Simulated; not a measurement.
# NiO (Fm-3m): how robust is the cRPA U?

Wanted: the sensitivity and cost of U and J for NiO (Fm-3m).

Main program and level: unnamed code; constrained RPA on LDA, plane waves, PAW.

Most raw output is cut from this account.

In doubt: RPA on norm-conserving files with a d shell is listed as unsure (step 9), so the values of those runs are not to be relied on.

### 1. Starting point

It takes space group Fm-3m (No. 225, cubic). Conventional cell: a = 4.172 Å, b = 4.172 Å, c = 4.172 Å, α = 90.00°, β = 90.00°, γ = 90.00°. Ni has 6 O at 2.09 Å nearest. O has 6 Ni at 2.09 Å nearest. Farther neighbours and most contacts between anions are not listed.

Coordinates:

```cif
data_structure
_symmetry_space_group_name_H-M 'Fm-3m'
_symmetry_Int_Tables_number 225
_cell_length_a 4.1718
_cell_length_b 4.1718
_cell_length_c 4.1718
_cell_angle_alpha 90.000
_cell_angle_beta 90.000
_cell_angle_gamma 90.000
_cell_volume 72.61
loop_
_atom_site_label
_atom_site_type_symbol
_atom_site_symmetry_multiplicity
_atom_site_Wyckoff_symbol
_atom_site_fract_x
_atom_site_fract_y
_atom_site_fract_z
_atom_site_occupancy
Ni1 Ni 4 a 0.00000 0.00000 0.00000 1
O1 O 4 b 0.50000 0.00000 0.00000 1
```

The cell and positions come from the Crystallography Open Database and are kept as given unless a step says otherwise. The program's search for lower electronic states was switched off, so nothing shows that the state found is the lowest. The default PAW set here is soft_2. Its files were made with PBE.

### 2. Base: Ni d, bands v4 to c1, 8×8×8 mesh, medium accuracy

Constrained RPA screens the interaction with every transition except those inside the target bands, which a later many-body model would treat itself.

input.yaml reads:

```yaml
crystal:
  lattice:
    - [0.0, -2.08590164, -2.08590164]
    - [2.08590164, 0.0, -2.08590164]
    - [2.08590164, -2.08590164, 0.0]
  atoms:
    - { symbol: Ni, position: [0.0, 0.0, 0.0] }
    - { symbol: O, position: [0.5, 0.5, 0.5] }
kpoints:
  mp_grid: { grid: [8, 8, 8] }
hamiltonian:
  xc: lda
scf:
  occupations: { method: gaussian, width: 0.08 }
  n_extra_bands: 19
  max_iter: 150
  lower_state_search: "off"
output:
  crpa:
    kmesh: [8, 8, 8]
    target_bands: [v4, c1]
    projections: [{ species: Ni, l: d, shell: 3 }]
  local_orbitals:
    kmesh: [8, 8, 8]
    orbitals: [{ species: Ni, l: d, shell: 3 }]
    window: { bands: [v4, c1] }
    seedname: lo
```

Started as:

```
dft run input.yaml --threads 4 --pin off --max-ram 14745MiB --backend cpu --events-out ev --progress --plain --runs-dir out
```

It took 3.6 min on 4 threads of Arm Neoverse V1, shared host; peak memory 0.52 GiB.

This step gave:

* U: 6.088 eV
* U prime (inter-orbital): 4.842 eV
* J: 0.6219 eV
* bare V: 22.61 eV
* bare J: 0.7554 eV
* stated bound on U: 0.01654 eV
* U over bare V: 0.2693
* electrons in the window: 8.000
* head of the constrained inverse dielectric matrix: 0.2457
* least eigenvalue of the projection's overlap: 0.5886
* target functions: 5
* bands in the sums: 26
* r.m.s. miss of the model bands: 0.008727 eV
* width of the target bands: 4.098 eV
* weight of the projected orbitals in the window: 0.8931

On the Ni d shell, screening brings the on-site interaction from 22.6 eV down to U = 6.09 eV.

### 3. Changed: 6×6×6 mesh

input.yaml, the sections that differ from step 2:

```yaml
output:
  crpa:
    kmesh: [6, 6, 6]
    target_bands: [v4, c1]
    projections: [{ species: Ni, l: d, shell: 3 }]
# crystal, kpoints, hamiltonian, scf: as in step 2
```

The job ended after 46 s (4 threads; peak memory 0.43 GiB).

This step gave:

- U: 6.066 eV
- U prime (inter-orbital): 4.818 eV
- J: 0.6224 eV
- bare V: 22.64 eV
- bare J: 0.7561 eV
- stated bound on U: 0.01631 eV
- U over bare V: 0.2679
- electrons in the window: 8.000
- head of the constrained inverse dielectric matrix: 0.2409
- least eigenvalue of the projection's overlap: 0.5886
- target functions: 5
- bands in the sums: 26
- width of the target bands: 4.098 eV
- weight of the projected orbitals in the window: 0.8931

On the Ni d shell, screening brings the on-site interaction from 22.6 eV down to U = 6.07 eV.

### 4. Changed: 10×10×10 mesh

input.yaml, as its differences from that of step 3:

```diff
@@ -19,3 +19,3 @@
   crpa:
-    kmesh: [6, 6, 6]
+    kmesh: [10, 10, 10]
     target_bands: [v4, c1]
```

Elapsed: 13 min, on 4 threads; peak memory 0.66 GiB.

This step gave:

```
U                                                 : 6.105 eV
U prime (inter-orbital)                           : 4.859 eV
J                                                 : 0.6218 eV
bare V                                            : 22.60 eV
bare J                                            : 0.7553 eV
stated bound on U                                 : 0.01676 eV
U over bare V                                     : 0.2701
electrons in the window                           : 8.000
head of the constrained inverse dielectric matrix : 0.2471
least eigenvalue of the projection's overlap      : 0.5886
target functions                                  : 5
bands in the sums                                 : 26
width of the target bands                         : 4.098 eV
weight of the projected orbitals in the window    : 0.8931
```

On the Ni d shell, screening brings the on-site interaction from 22.6 eV down to U = 6.11 eV.

### 5. Changed: 4×4×4 mesh

input.yaml, as its differences from that of step 4:

```diff
@@ -19,3 +19,3 @@
   crpa:
-    kmesh: [10, 10, 10]
+    kmesh: [4, 4, 4]
     target_bands: [v4, c1]
```

It took 8.2 s on 4 threads; peak memory 0.39 GiB.

This step gave:

- U: 5.986 eV
- U prime (inter-orbital): 4.731 eV
- J: 0.6259 eV
- bare V: 22.79 eV
- bare J: 0.7602 eV
- stated bound on U: 0.01545 eV
- U over bare V: 0.2627
- electrons in the window: 8.000
- head of the constrained inverse dielectric matrix: 0.2267
- least eigenvalue of the projection's overlap: 0.5886
- target functions: 5
- bands in the sums: 26
- width of the target bands: 4.098 eV
- weight of the projected orbitals in the window: 0.8931

On the Ni d shell, screening brings the on-site interaction from 22.8 eV down to U = 5.99 eV.

### 6. Changed: accuracy low

input.yaml, as its differences from that of step 5:

```diff
@@ -19,4 +19,5 @@
   crpa:
-    kmesh: [4, 4, 4]
+    kmesh: [8, 8, 8]
     target_bands: [v4, c1]
     projections: [{ species: Ni, l: d, shell: 3 }]
+    accuracy: low
```

The job ended after 1.8 min (4 threads; peak memory 0.47 GiB).

Numbers from this step:

```yaml
u: 6.065 eV
u_prime_inter_orbital: 4.820 eV
j: 0.6202 eV
bare_v: 22.61 eV
bare_j: 0.7554 eV
stated_bound_on_u: 0.1651 eV
u_over_bare_v: 0.2682
electrons_in_the_window: 8.000
head_of_the_constrained_inverse_dielectric_matrix: 0.2456
least_eigenvalue_of_the_projection_s_overlap: 0.5886
target_functions: 5
bands_in_the_sums: 26
width_of_the_target_bands: 4.098 eV
weight_of_the_projected_orbitals_in_the_window: 0.8931
```

On the Ni d shell, screening brings the on-site interaction from 22.6 eV down to U = 6.06 eV.

### 7. Changed: smooth pair densities

input.yaml, as its differences from that of step 6:

```diff
@@ -22,2 +22,2 @@
     projections: [{ species: Ni, l: d, shell: 3 }]
-    accuracy: low
+    pair_densities: pseudo
```

Run time: 5.7 min. Hardware: 4 threads; peak memory 0.46 GiB; 22 min of CPU time.

This step gave:

```yaml
u: 6.177 eV
u_prime_inter_orbital: 4.832 eV
j: 0.6741 eV
bare_v: 22.61 eV
bare_j: 0.7554 eV
stated_bound_on_u: 0.003326 eV
u_over_bare_v: 0.2732
electrons_in_the_window: 8.000
head_of_the_constrained_inverse_dielectric_matrix: 0.2464
least_eigenvalue_of_the_projection_s_overlap: 0.5886
target_functions: 5
bands_in_the_sums: 26
width_of_the_target_bands: 4.098 eV
weight_of_the_projected_orbitals_in_the_window: 0.8931
```

On the Ni d shell, screening brings the on-site interaction from 22.6 eV down to U = 6.18 eV.

### 8. Changed: a keyword of another program

input.yaml, as its differences from that of step 7:

```diff
@@ -22,2 +22,2 @@
     projections: [{ species: Ni, l: d, shell: 3 }]
-    pair_densities: pseudo
+    ucrpa: 1
```

Run time: 0.02 s. Hardware: 4 threads; peak memory 0.023 GiB.

The input was rejected at the start.

The program's message: “Error: YAML parse error: error: line 23 column 5: unknown field `ucrpa`, expected one of accuracy, bounded_pairs, pair_densities, n_empty_bands, n_guard_bands, ecut_chi, kmesh, target_bands, projectio …”

The fault put into this input: a keyword of another program.

### 9. Changed: potentials

This step: constrained RPA on LDA, plane waves, norm-conserving pseudopotentials.

input.yaml, as its differences from that of step 8:

```diff
@@ -12,2 +12,3 @@
   xc: lda
+  pseudopotentials: { kind: nc }
 scf:
@@ -22,2 +23 @@
     projections: [{ species: Ni, l: d, shell: 3 }]
-    ucrpa: 1
```

The job ended after 17 min (4 threads; peak memory 1.1 GiB).

Numbers from this step:

* U: 6.101 eV
* U prime (inter-orbital): 4.853 eV
* J: 0.6210 eV
* bare V: 22.64 eV
* bare J: 0.7548 eV
* stated bound on U: 0.02342 eV
* U over bare V: 0.2695
* electrons in the window: 8.000
* head of the constrained inverse dielectric matrix: 0.2480
* least eigenvalue of the projection's overlap: 0.6099
* target functions: 5
* bands in the sums: 26
* width of the target bands: 4.027 eV
* weight of the projected orbitals in the window: 0.8987

On the Ni d shell, screening brings the on-site interaction from 22.6 eV down to U = 6.10 eV.

### 10. Changed: volume +3 %

This step: constrained RPA on LDA, plane waves, PAW.

The cell differs from the one that the last finished run ended in (a 2.950 → 2.979 Å, b 2.950 → 2.979 Å, c 2.950 → 2.979 Å).

input.yaml, the sections that differ from step 9:

```yaml
crystal:
  lattice:
    - [0.0, -2.1065554747, -2.1065554747]
    - [2.1065554747, 0.0, -2.1065554747]
    - [2.1065554747, -2.1065554747, 0.0]
  atoms:
    - { symbol: Ni, position: [0.0, 0.0, 0.0] }
    - { symbol: O, position: [0.5, 0.5, 0.5] }
hamiltonian:
  xc: lda
output:
  crpa:
    kmesh: [8, 8, 8]
    target_bands: [v4, c1]
    projections: [{ species: Ni, l: d, shell: 3 }]
  local_orbitals:
    kmesh: [8, 8, 8]
    orbitals: [{ species: Ni, l: d, shell: 3 }]
    window: { bands: [v4, c1] }
    seedname: lo
# kpoints, scf: as in step 9
```

It took 3.8 min on 4 threads; peak memory 0.53 GiB; 15 min of CPU time.

Numbers from this step:

| Item | Value |
| --- | --- |
| U | 6.029 eV |
| U prime (inter-orbital) | 4.782 eV |
| J | 0.6222 eV |
| bare V | 22.62 eV |
| bare J | 0.7560 eV |
| stated bound on U | 0.01697 eV |
| U over bare V | 0.2666 |
| electrons in the window | 8.000 |
| head of the constrained inverse dielectric matrix | 0.2426 |
| least eigenvalue of the projection's overlap | 0.5905 |
| target functions | 5 |
| bands in the sums | 26 |
| r.m.s. miss of the model bands | 0.008519 eV |
| width of the target bands | 3.895 eV |
| weight of the projected orbitals in the window | 0.8950 |

On the Ni d shell, screening brings the on-site interaction from 22.6 eV down to U = 6.03 eV.

### 11. Changed: volume -3 %

The cell differs from the one that the last finished run ended in (a 2.979 → 2.920 Å, b 2.979 → 2.920 Å, c 2.979 → 2.920 Å).

input.yaml, as its differences from that of step 10:

```diff
@@ -2,5 +2,5 @@
   lattice:
-    - [0.0, -2.1065554747, -2.1065554747]
-    - [2.1065554747, 0.0, -2.1065554747]
-    - [2.1065554747, -2.1065554747, 0.0]
+    - [0.0, -2.0648304858, -2.0648304858]
+    - [2.0648304858, 0.0, -2.0648304858]
+    - [2.0648304858, -2.0648304858, 0.0]
   atoms:
```

Wall time 3.5 min (4 threads); peak memory 0.52 GiB.

This step gave:

* U: 6.147 eV
* U prime (inter-orbital): 4.901 eV
* J: 0.6214 eV
* bare V: 22.60 eV
* bare J: 0.7547 eV
* stated bound on U: 0.01586 eV
* U over bare V: 0.2720
* electrons in the window: 8.000
* head of the constrained inverse dielectric matrix: 0.2487
* least eigenvalue of the projection's overlap: 0.5863
* target functions: 5
* bands in the sums: 26
* r.m.s. miss of the model bands: 0.008982 eV
* width of the target bands: 4.317 eV
* weight of the projected orbitals in the window: 0.8911

On the Ni d shell, screening brings the on-site interaction from 22.6 eV down to U = 6.15 eV.

### 12. Changed: volume +6 %

The cell differs from the one that the last finished run ended in (a 2.920 → 3.008 Å, b 2.920 → 3.008 Å, c 2.920 → 3.008 Å).

input.yaml, as its differences from that of step 11:

```diff
@@ -2,5 +2,5 @@
   lattice:
-    - [0.0, -2.0648304858, -2.0648304858]
-    - [2.0648304858, 0.0, -2.0648304858]
-    - [2.0648304858, -2.0648304858, 0.0]
+    - [0.0, -2.1268120585, -2.1268120585]
+    - [2.1268120585, 0.0, -2.1268120585]
+    - [2.1268120585, -2.1268120585, 0.0]
   atoms:
```

Elapsed: 3.9 min, on 4 threads; peak memory 0.53 GiB; 15 min of CPU time.

This step gave:

- U: 5.968 eV
- U prime (inter-orbital): 4.721 eV
- J: 0.6223 eV
- bare V: 22.62 eV
- bare J: 0.7565 eV
- stated bound on U: 0.01747 eV
- U over bare V: 0.2638
- electrons in the window: 8.000
- head of the constrained inverse dielectric matrix: 0.2395
- least eigenvalue of the projection's overlap: 0.5922
- target functions: 5
- bands in the sums: 26
- r.m.s. miss of the model bands: 0.008350 eV
- width of the target bands: 3.707 eV
- weight of the projected orbitals in the window: 0.8967

On the Ni d shell, screening brings the on-site interaction from 22.6 eV down to U = 5.97 eV.

### 13. Changed: volume -6 %

The cell differs from the one that the last finished run ended in (a 3.008 → 2.890 Å, b 3.008 → 2.890 Å, c 3.008 → 2.890 Å).

input.yaml, as its differences from that of step 12:

```diff
@@ -2,5 +2,5 @@
   lattice:
-    - [0.0, -2.1268120585, -2.1268120585]
-    - [2.1268120585, 0.0, -2.1268120585]
-    - [2.1268120585, -2.1268120585, 0.0]
+    - [0.0, -2.0433202707, -2.0433202707]
+    - [2.0433202707, 0.0, -2.0433202707]
+    - [2.0433202707, -2.0433202707, 0.0]
   atoms:
```

The job ended after 3.3 min (4 threads; peak memory 0.51 GiB; 13 min of CPU time).

Numbers from this step:

```yaml
u: 6.204 eV
u_prime_inter_orbital: 4.959 eV
j: 0.6208 eV
bare_v: 22.59 eV
bare_j: 0.7537 eV
stated_bound_on_u: 0.01530 eV
u_over_bare_v: 0.2747
electrons_in_the_window: 8.000
head_of_the_constrained_inverse_dielectric_matrix: 0.2515
least_eigenvalue_of_the_projection_s_overlap: 0.5839
target_functions: 5
bands_in_the_sums: 26
r_m_s_miss_of_the_model_bands: 0.009299 eV
width_of_the_target_bands: 4.555 eV
weight_of_the_projected_orbitals_in_the_window: 0.8888
```

On the Ni d shell, screening brings the on-site interaction from 22.6 eV down to U = 6.20 eV.

### 14. Side by side

Times are wall times on 4 threads of Arm Neoverse V1, shared host, good to a factor of about two.

| run | bare V (eV) | U (eV) | J (eV) | bound on U (eV) | width (eV) | time |
| --- | --- | --- | --- | --- | --- | --- |
| target window | 22.61 | 6.088 | 0.622 | 0.0165 | 4.10 | 3.6 min |
| 6×6×6 mesh | 22.64 | 6.066 | 0.622 | 0.0163 | 4.10 | 46 s |
| 10×10×10 mesh | 22.60 | 6.105 | 0.622 | 0.0168 | 4.10 | 13 min |
| 4×4×4 mesh | 22.79 | 5.986 | 0.626 | 0.0154 | 4.10 | 8.2 s |
| accuracy low | 22.61 | 6.065 | 0.620 | 0.1651 | 4.10 | 1.8 min |
| smooth pair densities | 22.61 | 6.177 | 0.674 | 0.0033 | 4.10 | 5.7 min |
| potentials | 22.64 | 6.101 | 0.621 | 0.0234 | 4.03 | 17 min |
| volume +3 % | 22.62 | 6.029 | 0.622 | 0.0170 | 3.89 | 3.8 min |
| volume -3 % | 22.60 | 6.147 | 0.621 | 0.0159 | 4.32 | 3.5 min |
| volume +6 % | 22.62 | 5.968 | 0.622 | 0.0175 | 3.71 | 3.9 min |
| volume -6 % | 22.59 | 6.204 | 0.621 | 0.0153 | 4.55 | 3.3 min |

### 15. Summary of results

```json
{
  "target window": "U 6.09 eV, J 0.62 eV",
  "6×6×6 mesh": "U 6.07 eV, J 0.62 eV",
  "10×10×10 mesh": "U 6.11 eV, J 0.62 eV",
  "4×4×4 mesh": "U 5.99 eV, J 0.63 eV",
  "accuracy low": "U 6.06 eV, J 0.62 eV",
  "smooth pair densities": "U 6.18 eV, J 0.67 eV",
  "potentials": "U 6.10 eV, J 0.62 eV",
  "volume +3 %": "U 6.03 eV, J 0.62 eV",
  "volume -3 %": "U 6.15 eV, J 0.62 eV",
  "volume +6 %": "U 5.97 eV, J 0.62 eV",
  "volume -6 %": "U 6.20 eV, J 0.62 eV"
}
```

In words: 6×6×6 mesh moves U by −0.02 eV (within the solver's bounds, for the mean over orbitals) at 0.21 times the time. 10×10×10 mesh moves U by +0.02 eV (within the solver's bounds, for the mean over orbitals) at 3.7 times the time. 4×4×4 mesh moves U by −0.10 eV at 0.038 times the time. Accuracy low moves U by −0.02 eV (within the solver's bounds, for the mean over orbitals) at 0.49 times the time. Smooth pair densities moves U by +0.09 eV. Potentials moves U by +0.01 eV (within the solver's bounds, for the mean over orbitals) at 4.7 times the time. Volume +3 % moves U by −0.06 eV. Volume -3 % moves U by +0.06 eV. Volume +6 % moves U by −0.12 eV. Volume -6 % moves U by +0.12 eV. The printed bound covers the solver alone, not the mesh. The parent state is non-magnetic and the interaction static (zero frequency); U depends on the window and the orbitals, so it belongs to this model alone.

[Paths, hosts, dates, memory and timing lines, banners, echoed tables and standing remarks are left out of the program output.]

[Logs are printed without paths, hosts, clocks, repeated set-up lines and the standing remarks that a program may print on its own settings, such as how far it seeks lower states.]

[Runs of the session that timed out or met a known fault of the program may be left out.]

[Hosts, paths, dates, database ids (printed as entryN), source tags and the programs' standing remarks are cut or masked in the printed files.]
